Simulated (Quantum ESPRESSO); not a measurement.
# K K-edge XANES of K4Br2O (I4/mmm), part 3 of 5

How do site, polarisation and core hole shape the K K edge of K4Br2O (I4/mmm)?

Quantum ESPRESSO 7.5; X-ray absorption near-edge structure, plane-wave PAW LDA, one-electron final states by a Lanczos continued fraction.

So far. Step 5 (Spectrum without a core hole, K atom 5): Main maxima below 30 eV (height): 5.1 eV (1.39), 14.7 eV (1.82), 15.9 eV (1.84), 22.0 eV (1.30), 24.3 eV (1.20) and 29.9 eV (1.38). 

### Step 10. Spectrum with FCH, K atom 3

The Lanczos recursion gives the spectrum without computing empty bands; each polarisation needs a run of its own on the full k mesh. xe0 is set between filled and empty states, and states below it are cut. The file of filecore holds the core orbital, taken from the hole-free data set.

The input, xspectra.in:

```
&input_xspectra
   calculation='xanes_dipole', edge='K'
   prefix='x', outdir='tmp', xiabs=2, xe0=4.1361
   xonly_plot=.false., x_save_file='xanes.sav'
   xniter=3000, xcheck_conv=20, xerror=0.005
   xcoordcrys=.false., xepsilon(1)=1, xepsilon(2)=0, xepsilon(3)=0
/
&plot
   xnepoint=413, xemin=-10, xemax=45, terminator=.true., cut_occ_states=.true.
   xgamma=0.4
/
&pseudos
   filecore='../K.wfc'
/
&cut_occ
   cut_desmooth=0.1, cut_stepl=0.05, cut_stepu=0.05, cut_ierror=1e-5
/
4 3 4 0 0 0
```

xspectra_1.in, as its differences from xspectra.in of step 10:

```diff
@@ -5,3 +5,3 @@
    xniter=3000, xcheck_conv=20, xerror=0.005
-   xcoordcrys=.false., xepsilon(1)=1, xepsilon(2)=0, xepsilon(3)=0
+   xcoordcrys=.false., xepsilon(1)=0, xepsilon(2)=0, xepsilon(3)=1
 /
```

Command:

```bash
> OMP_NUM_THREADS=1 mpirun --oversubscribe --bind-to none -np 4 xspectra.x -nk 4 -in xspectra.in > xspectra.out
```

Output:

```text
     [... banner and references ...]
Reading input_file

     calculation: xanes_dipole

     xepsilon  [cartesian coordinates]:   1.000000   0.000000   0.000000

     xonly_plot: FALSE
        => complete calculation: Lanczos + spectrum plot

     filecore (core-wavefunction file): ../K.wfc

     main plot parameters:
        cut_occ_states: TRUE
        gamma_mode:  constant
        -> using xgamma [eV]:  0.40
        xemin [eV]: -10.00
        xemax [eV]:  45.00
        xnepoint:  413
        xe0 [eV]:   4.136100 (energy zero read in input file)

     WARNING: variable ef_r is obsolete

                      Reading SCF save directory: x.save

     tmp/x.save/

     Exchange-correlation= PZ
                           (   1   1   0   0   0   0   0)

     G-vector sticks info

                           Getting the Fermi energy

     From SCF save directory:
        ehomo [eV]:    4.0430 (highest occupied level)
        elumo [eV]:    4.2291 (lowest occupied level)
        ef    [eV]:    4.0430

     -> ef (in eV) will be written in x_save_file

                           Energy zero of the spectrum

     -> ef will NOT be used as energy zero of the spectrum
       (because xe0 read in input file)

     G-vector sticks info

     bravais-lattice index     =            0
     lattice parameter (alat)  =      13.7499  a.u.
     unit-cell volume          =    2952.3061 (a.u.)^3
     number of atoms/cell      =           14
     number of atomic types    =            4
     number of electrons       =       112.00
     number of Kohn-Sham states=           60
     kinetic-energy cutoff     =      49.0000  Ry
     charge density cutoff     =     360.0000  Ry
     Exchange-correlation= PZ
                           (   1   1   0   0   0   0   0)

     celldm(1)=  13.749891  celldm(2)=   0.000000  celldm(3)=   0.000000
     celldm(4)=   0.000000  celldm(5)=   0.000000  celldm(6)=   0.000000

     crystal axes: (cart. coord. in units of alat)
               a(1) = (   0.707107  -0.707107   0.000000 )
               a(2) = (   0.707107   0.707107   0.000000 )
               a(3) = (  -0.353553   0.353553   1.135700 )

     reciprocal axes: (cart. coord. in units 2 pi/alat)
               b(1) = (  0.707107 -0.707107  0.440257 )
               b(2) = (  0.707107  0.707107  0.000000 )
               b(3) = ( -0.000000  0.000000  0.880514 )

     PseudoPot. #1 for Br:     Pseudo is Projector augmented-wave + core cor, Zval =  7.0

     ../pp/K.lda-spn-kjpaw-1sch.UPF
     Pseudo is Projector augmented-wave + core cor, Zval = 10.0
     Shape of augmentation charge: PSQ
     Using radial grid of 1165 points,  6 beta functions with:
                l(1) =   0
                l(2) =   0
                l(3) =   1
                l(4) =   1
                l(5) =   2
[...]
Q(r) pseudized with 0 coefficients

     ../pp/K.lda-spn-kjpaw.UPF
     Pseudo is Projector augmented-wave + core cor, Zval =  9.0
     Shape of augmentation charge: PSQ
     Using radial grid of 1165 points,  6 beta functions with:
[...]
Q(r) pseudized with 0 coefficients

     ../pp/O.lda-n-kjpaw.UPF
     Pseudo is Projector augmented-wave + core cor, Zval =  6.0
     Shape of augmentation charge: PSQ
     Using radial grid of 1095 points,  4 beta functions with:
[...]
l(2) =   0
                l(3) =   1
                l(4) =   1
     Q(r) pseudized with 0 coefficients

     atomic species   valence    mass     pseudopotential
     Br                7.00     1.00000     Br( 1.00)
     K0               10.00     1.00000     K ( 1.00)
     K                 9.00     1.00000     K ( 1.00)
     O                 6.00     1.00000     O ( 1.00)

      4 Sym. Ops. (no inversion) found

   Cartesian axes

     site n.     atom                  positions (alat units)
         1        Br     tau(   1) = (   0.3535534  -0.3535534   0.3318516  )
         2        Br     tau(   2) = (   0.3535534   0.3535534   0.3318516  )
[...]
k(    4) = (   0.0000000   0.0000000   0.6603856), wk =   0.0416667
        k(    5) = (   0.2357023   0.2357023   0.0000000), wk =   0.0416667
[...]
k(   46) = (   1.0017346  -0.0589256   0.5503214), wk =   0.0416667
        k(   47) = (   1.0017346  -0.0589256   0.7704499), wk =   0.0416667
        k(   48) = (   1.0017346  -0.0589256   0.9905784), wk =   0.0416667

     Dense  grid:   340565 G-vectors     FFT dimensions: (  90,  90, 108)

     Smooth grid:   136795 G-vectors     FFT dimensions: (  64,  64,  80)

     The potential is recalculated from file :
     tmp/x.save/charge-density

     Starting wfcs are   88 atomic wfcs
     Checking if some PAW data can be deallocated...

               Reading core wavefunction file for the absorbing atom

     ../K.wfc successfully read

                              Attributing the PAW radii
                     for the absorbing atom [units: Bohr radius]

        PAW proj 1: r_paw(l= 0)= 1.95  (1.5*r_cut)
        PAW proj 2: r_paw(l= 0)= 1.95  (1.5*r_cut)
        PAW proj 3: r_paw(l= 1)= 2.40  (1.5*r_cut)
        PAW proj 4: r_paw(l= 1)= 2.40  (1.5*r_cut)
        PAW proj 5: r_paw(l= 2)= 2.55  (1.5*r_cut)
        PAW proj 6: r_paw(l= 2)= 2.55  (1.5*r_cut)

        NB: The calculation will not necessary use all these r_paw values.
            - For a edge in the electric-dipole approximation,
              only the r_paw(l=1) values are used.
            - For a K edge in the electric-quadrupole approximation,
              only the r_paw(l=2) values are used.

            - For a L2 or L3 edge in the electric-quadrupole approximation,

              all projectors (s, p and d) are used.

                          Starting XANES calculation
                     in the electric dipole approximation

     Method of calculation based on the Lanczos recursion algorithm
        - STEP 1: Construction of a kpoint-dependent Lanczos basis,
          in which the Hamiltonian is tridiagonal (each 'iter'
          corresponds to the calculation of one more Lanczos vector)
        - STEP 2: Calculation of the cross-section as a continued fraction
          averaged over the k-points.

     ... Begin STEP 1 ...

        Radial transition matrix element(s) used in the calculation of the
        initial vector of the Lanczos basis (|tilde{phi}_abs> normalized)
        | For PAW proj. (l=1) #1: radial matrix element =   0.018187903
        | For PAW proj. (l=1) #2: radial matrix element =   0.022567882

NB: the    12 k-point are not all listed below because npool=  4
        |-------------------------------------------------------------
        ! k-point #     1:  ( 0.0000,  0.0000,  0.0000),  0.0417,   1
        |-------------------------------------------------------------
 okvan= T
        |   Norm of the initial Lanczos vector: 0.14710344E-01
        |   Estimated error at iter     20:   1.01507697
        |   Estimated error at iter     40:   0.29941190
        |   Estimated error at iter     60:   0.35294529
        |   Estimated error at iter     80:   0.18421287
        |   Estimated error at iter    100:   0.11058761
[...]
!   => CONVERGED at iter    580 with error=  0.00457604
        |-------------------------------------------------------------
        ! k-point #     2:  ( 0.0000,  0.0000,  0.2201),  0.0417,   1
        |-------------------------------------------------------------
 okvan= T
        |   Norm of the initial Lanczos vector: 0.14710072E-01
[...]
!   => CONVERGED at iter    600 with error=  0.00498522
        |-------------------------------------------------------------
     [... 9 further k-points ...]
        ! k-point #    12:  ( 0.4714,  0.4714,  0.6604),  0.0417,   1
        |-------------------------------------------------------------
 okvan= T
        |   Norm of the initial Lanczos vector: 0.14707361E-01
[...]
|   Estimated error at iter    580:   0.00968515
        |   Estimated error at iter    600:   0.00992257
        |   Estimated error at iter    620:   0.00556013
        !   => CONVERGED at iter    640 with error=  0.00424608

     Results of STEP 1 successfully written in x_save_file
     x_save_file name:
     ->  xanes.sav
     x_save_file version:  2

     ... End STEP 1 ...

     ... Begin STEP 2 ...

     The spectrum is calculated using the following parameters:
        xe0 [eV]:    4.1361
        the occupied states are elimintate from the spectrum
        xemin [eV]: -10.00
        xemax [eV]:  45.00
        xnepoint:  413
        constant broadening parameter [eV]:    0.400
        Core level energy [eV]:  -3608.
         (from electron binding energy of neutral atoms in X-ray data booklet)

     Cross-section successfully written in xanes.dat

     ... End STEP 2 ...

                                END JOB XSpectra
```

Wall time 6 min (4 MPI ranks of Intel Xeon 6975P-C (Granite Rapids), shared host); peak memory 0.42 GiB.

The K K spectrum, K atom 3, full core hole (charged cell) (energy from the lowest empty level; intensity scaled to a mean of 1 over the first 20 eV; the points at xe0, where the cut of filled states can leave a spike, are interpolated; polarised curves are means over the symmetry-equivalent atoms):

```tsv
E (eV)	isotropic	ε ⊥ c	ε ∥ c
-2.0	0.04	0.05	0.03
-1.5	0.05	0.05	0.04
-1.0	0.06	0.07	0.05
-0.5	0.08	0.09	0.06
0.0	0.12	0.14	0.08
0.5	0.19	0.23	0.12
1.0	0.34	0.43	0.18
1.5	0.57	0.70	0.33
2.0	0.80	0.83	0.74
2.5	1.11	1.18	0.95
3.0	1.24	1.51	0.71
3.5	1.24	1.55	0.61
4.0	1.30	1.58	0.74
4.5	1.43	1.71	0.87
5.0	1.30	1.47	0.95
5.5	1.26	1.37	1.06
6.0	1.19	1.18	1.21
6.5	1.16	0.95	1.57
7.0	1.06	0.84	1.51
7.5	0.93	0.78	1.24
8.0	0.79	0.75	0.87
8.5	0.88	0.96	0.73
9.0	0.84	0.93	0.66
9.5	0.64	0.66	0.60
10.0	0.65	0.60	0.74
10.5	0.77	0.60	1.11
11.0	0.81	0.69	1.04
11.5	0.77	0.76	0.78
12.0	0.75	0.72	0.80
12.5	0.84	0.76	1.01
13.0	1.25	1.10	1.54
13.5	1.70	1.55	2.00
14.0	1.80	1.75	1.89
14.5	1.57	1.56	1.59
15.0	1.37	1.37	1.36
15.5	1.32	1.36	1.22
16.0	1.19	1.17	1.23
16.5	1.06	1.03	1.14
17.0	1.03	1.00	1.10
17.5	0.96	0.90	1.09
18.0	0.86	0.80	0.97
18.5	0.84	0.82	0.88
19.0	0.83	0.83	0.82
19.5	0.87	0.94	0.75
20.0	0.91	0.98	0.77
20.5	0.98	1.04	0.88
21.0	1.00	1.03	0.92
21.5	0.99	1.01	0.94
22.0	0.93	0.90	0.99
22.5	0.94	0.92	0.99
23.0	0.94	0.89	1.05
23.5	0.92	0.92	0.93
24.0	0.86	0.87	0.84
24.5	0.86	0.89	0.81
25.0	1.02	1.12	0.81
25.5	1.06	1.17	0.84
26.0	0.99	1.10	0.78
26.5	0.98	1.06	0.82
27.0	0.99	1.08	0.81
27.5	0.99	1.03	0.90
28.0	0.97	0.96	0.99
28.5	1.03	1.02	1.04
29.0	1.04	0.98	1.16
29.5	1.02	0.94	1.18
30.0	1.02	0.99	1.08
30.5	0.95	1.00	0.87
31.0	0.84	0.91	0.71
31.5	0.78	0.84	0.67
32.0	0.75	0.78	0.69
```

Main maxima below 30 eV (height): 4.5 eV (1.44), 8.7 eV (0.92), 14.1 eV (1.80), 21.3 eV (1.01), 25.3 eV (1.07) and 28.8 eV (1.05). 

The hole costs E(hole) − E(ground) = 3608.11 eV, and the lowest empty level of the hole cell lies at 4.23 eV, which puts the zero at 3612.34 eV. One term is added: -19.73 eV, since the hole is spin-paired here and a spin-polarised one costs that much less in the free atom (computed apart). The photon energy is then 3592.61 eV. The tabulated edge of the element is 3608.4 eV. The functional and the charged cell's background leave an error in such absolute values: in the free atom LDA prices this hole 11.1 eV below PBE (computed apart), and PBE is itself good to a few eV.

### Step 11. Another broadening

The final state's lifetime shortens with energy, so measured features broaden above the edge; the saved Lanczos coefficients are redrawn with a width that grows.

The input, xspectra_plot.in:

```
&input_xspectra
   calculation='xanes_dipole', edge='K'
   prefix='x', outdir='tmp', xiabs=2, xe0=4.1361
   xonly_plot=.true., x_save_file='xanes.sav'
   xniter=3000, xcheck_conv=20, xerror=0.005
   xcoordcrys=.false., xepsilon(1)=1, xepsilon(2)=0, xepsilon(3)=0
/
&plot
   xnepoint=413, xemin=-10, xemax=45, terminator=.true., cut_occ_states=.true.
   gamma_mode='variable', gamma_energy(1)=4, gamma_energy(2)=25, gamma_value(1)=0.37, gamma_value(2)=2.5
/
&pseudos
   filecore='../K.wfc'
/
&cut_occ
   cut_desmooth=0.1, cut_stepl=0.05, cut_stepu=0.05, cut_ierror=1e-5
/
4 3 4 0 0 0
```

Command:

```bash
> OMP_NUM_THREADS=1 xspectra.x -in xspectra_plot.in > xspectra_plot.out
```

Output:

```text
     [... banner and references ...]
Reading input_file
     -------------------------------------------------------------------------

     calculation: xanes_dipole

     xonly_plot: TRUE
        => only the spectrum plot

     main plot parameters:
        cut_occ_states: TRUE
        gamma_mode:  variable
        -> first, constant up to point ( 4.00, 0.37) [eV]
        -> then, linear up to point (25.00, 2.50) [eV]
        -> finally, constant up to xemax
        xemin [eV]: -10.00
        xemax [eV]:  45.00
        xnepoint:  413
[...]
xemin [eV]: -10.00
        xemax [eV]:  45.00
        xnepoint:  413
        energy-dependent broadening parameter:
         -> first, constant up to point ( 4.00, 0.37) [eV]
         -> then, linear up to point (25.00, 2.50) [eV]
         -> finally, constant up to xemax
        Core level energy [eV]:  -3608.
         (from electron binding energy of neutral atoms in X-ray data booklet)

     Cross-section successfully written in xanes.dat

     -------------------------------------------------------------------------
                                END JOB XSpectra
     -------------------------------------------------------------------------
[key lines of the parts left out:]
Fermi level [eV]:   4.0430
```

The job ended after 2.5 s (1 MPI rank; peak memory 0.05 GiB).

With a Lorentzian half width 0.37 eV up to 4 eV, rising linearly to 2.5 eV at 25 eV, the maxima are 3.1 eV (1.29), 4.3 eV (1.45) and 14.1 eV (1.32).

### Step 12. Another broadening

The saved Lanczos coefficients are redrawn with another constant width, to see how the features depend on it.

xspectra_plot.in, as its differences from that of step 11:

```diff
@@ -9,3 +9,3 @@
    xnepoint=413, xemin=-10, xemax=45, terminator=.true., cut_occ_states=.true.
-   gamma_mode='variable', gamma_energy(1)=4, gamma_energy(2)=25, gamma_value(1)=0.37, gamma_value(2)=2.5
+   xgamma=0.15
 /
```

Output:

```text
     [... banner and references ...]
Reading input_file
     -------------------------------------------------------------------------

     calculation: xanes_dipole

     xonly_plot: TRUE
        => only the spectrum plot

     main plot parameters:
        cut_occ_states: TRUE
        gamma_mode:  constant
        -> using xgamma [eV]:  0.15
        xemin [eV]: -10.00
        xemax [eV]:  45.00
        xnepoint:  413
        xe0 [eV]:   4.136100 (energy zero read in input file)

     WARNING: variable ef_r is obsolete

[...]
Using the following parameters:
        xe0 [eV]:    4.1361
        the occupied states are elimintate from the spectrum
        xemin [eV]: -10.00
        xemax [eV]:  45.00
        xnepoint:  413
        constant broadening parameter [eV]:    0.150
        Core level energy [eV]:  -3608.
         (from electron binding energy of neutral atoms in X-ray data booklet)

     Cross-section successfully written in xanes.dat

     -------------------------------------------------------------------------
                                END JOB XSpectra
     -------------------------------------------------------------------------
[key lines of the parts left out:]
Fermi level [eV]:   4.0430
```

It took 2.4 s on 1 MPI rank; peak memory 0.05 GiB.

With a Lorentzian half width 0.15 eV, the maxima are 1.5 eV (0.71), 2.6 eV (1.40), 3.3 eV (1.39), 4.3 eV (1.69), 13.4 eV (1.99), 14.1 eV (2.22) and 15.5 eV (1.43).

### Step 13. Supercell with FCH, K atom 5

The holes are 7.3 Å apart. The excited electron is left out and a uniform background balances the charge.

The input, scf.in:

```
&control
   calculation='scf', prefix='x', pseudo_dir='../pp', outdir='tmp', tprnfor=.true.
/
&system
   ibrav=0, nat=14, ntyp=4, nbnd=60
   ecutwfc=49, ecutrho=360
   occupations='fixed'
   tot_charge=1
/
&electrons
   conv_thr=1.4e-07, electron_maxstep=120
   mixing_beta=0.5
/
ATOMIC_SPECIES
Br 1.0 Br.lda-n-kjpaw.UPF
K 1.0 K.lda-spn-kjpaw.UPF
K0 1.0 K.lda-spn-kjpaw-1sch.UPF
O 1.0 O.lda-n-kjpaw.UPF
CELL_PARAMETERS angstrom
  5.14500000 -5.14500000 0.00000000
  5.14500000 5.14500000 0.00000000
  -2.57250000 2.57250000 8.26350000
ATOMIC_POSITIONS crystal
Br   0.64610000 0.00000000 0.29220000
Br   0.14610000 0.50000000 0.29220000
Br   0.35390000 0.00000000 0.70780000
Br   0.85390000 0.50000000 0.70780000
K    0.84470000 0.00000000 0.68940000
K    0.34470000 0.50000000 0.68940000
K    0.15530000 0.00000000 0.31060000
K    0.65530000 0.50000000 0.31060000
K0   0.25000000 0.25000000 0.00000000
K    0.75000000 0.75000000 0.00000000
K    0.75000000 0.25000000 0.00000000
K    0.25000000 0.75000000 0.00000000
O    0.00000000 0.00000000 0.00000000
O    0.50000000 0.50000000 0.00000000
K_POINTS automatic
3 3 3 0 0 0
```

Command:

```bash
> OMP_NUM_THREADS=1 mpirun --oversubscribe --bind-to none -np 4 pw.x -nk 4 -in scf.in > scf.out
```

Output:

```text
     [... banner and references ...]
[banner, memory and clock lines left out]
using ibrav=0 with symmetry is DISCOURAGED, use correct ibrav instead

     G-vector sticks info

     bravais-lattice index     =            0
     lattice parameter (alat)  =      13.7499  a.u.
     unit-cell volume          =    2952.3061 (a.u.)^3
     number of atoms/cell      =           14
     number of atomic types    =            4
     number of electrons       =       112.00
[...]
Forces acting on atoms (cartesian axes, Ry/au):

     atom    1 type  1   force =    -0.00009809    0.01149812   -0.01781325
     atom    2 type  1   force =     0.00009809   -0.01149812   -0.01781325
     atom    3 type  1   force =    -0.00009809    0.01149812    0.01781325
[...]
atom   13 type  4   force =     0.07650344    0.00002498    0.00000000
     atom   14 type  4   force =    -0.07650344   -0.00002498    0.00000000

     Total force =     0.117058     Total SCF correction =     0.000272

     XML data file, charge density, pseudopotentials, collected wavefunctions
[key lines of the parts left out:]
!    total energy              =   -1757.93475600 Ry
convergence has been achieved in  11 iterations
```

Wall time 75 s (4 MPI ranks); peak memory 0.59 GiB; 5 min of CPU time.

Energy with the hole: -414571.975 eV, cores included.

[end of part 3 of 5]

[Banner, clock and machine lines of the logs are left out without a mark of their own.]

[Logs are printed without paths, hosts, clocks, repeated set-up lines and the standing remarks that a program may print on its own settings, such as how far it seeks lower states.]

[Hosts, paths, dates, database ids (printed as entryN), source tags and the programs' standing remarks are cut or masked in the printed files.]

[Lists of maxima count a maximum above −3 eV only where it reaches 4 % of the highest in the window and stands out from its surroundings by 2 % of it (1.5 % where it reaches 55 %); shoulders and weaker maxima are passed over, and of the rest the first, up to two pre-edge ones and the few strongest are named.]
